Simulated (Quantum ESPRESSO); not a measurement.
# Calculated records

```
Magnetic state of MnS2 (Hauerite) from several starts
1.0
     6.09700    0.00000    0.00000
     0.00000    6.09700    0.00000
     0.00000    0.00000    6.09700
Mn S
4 8
Direct
  0.00000 0.00000 0.00000
  0.50000 0.00000 0.50000
  0.50000 0.50000 0.00000
  0.00000 0.50000 0.50000
  0.40120 0.40120 0.40120
  0.09880 0.59880 0.90120
  0.90120 0.09880 0.59880
  0.59880 0.90120 0.09880
  0.59880 0.59880 0.59880
  0.90120 0.40120 0.09880
  0.09880 0.90120 0.40120
  0.40120 0.09880 0.90120
# method: LDA; plane waves with GBRV 1.5 LDA potentials, no spin-orbit coupling, projections on orthogonalised atomic orbitals (and 2 further levels or steps)
# program: Quantum ESPRESSO 7.5
# settings of one run: GBRV 1.5 LDA, potential files S: s_lda_v1.4.uspp.F.UPF, Mn: mn_lda_v1.5.uspp.F.UPF, cutoff 544.23 eV, 4×4×4 k-mesh, 74 bands, fermi-dirac occupations, smearing width 0.05 eV, collinear spin, SCF threshold 2.40e-8, starting moments 4.5 4.5 -4.5 -4.5 0 0 0 0 0 0 0 0 μB
# cost: 5 runs, 12 min in all on 4 MPI ranks of Arm Neoverse V1, shared host (the runs of this entry)
# notes: No Hubbard term acts here. In such compounds local and semilocal functionals without one often delocalise the d electrons, and can shrink or lose moments and miss the size, sign and order of the couplings.
# lowest state found: antiferromagnetic (from antiferro ++--)
# largest site moment: 4.00 μB
# next state with moments: ferrimagnetic, 46.8 meV a seeded atom higher
```

[Logs and program files are shortened in this print: banners, set-up blocks, solver, clock and traceback lines can be left out without a mark of their own.]

[Logs are printed without paths, hosts, clocks, repeated set-up lines and the standing remarks that a program may print on its own settings, such as how far it seeks lower states.]

[Hosts, paths, dates, database ids (printed as entryN), source tags and the programs' standing remarks are cut or masked in the printed files.]

[Where a cell is said to come from a database of computed structures, the database is the Materials Project.]
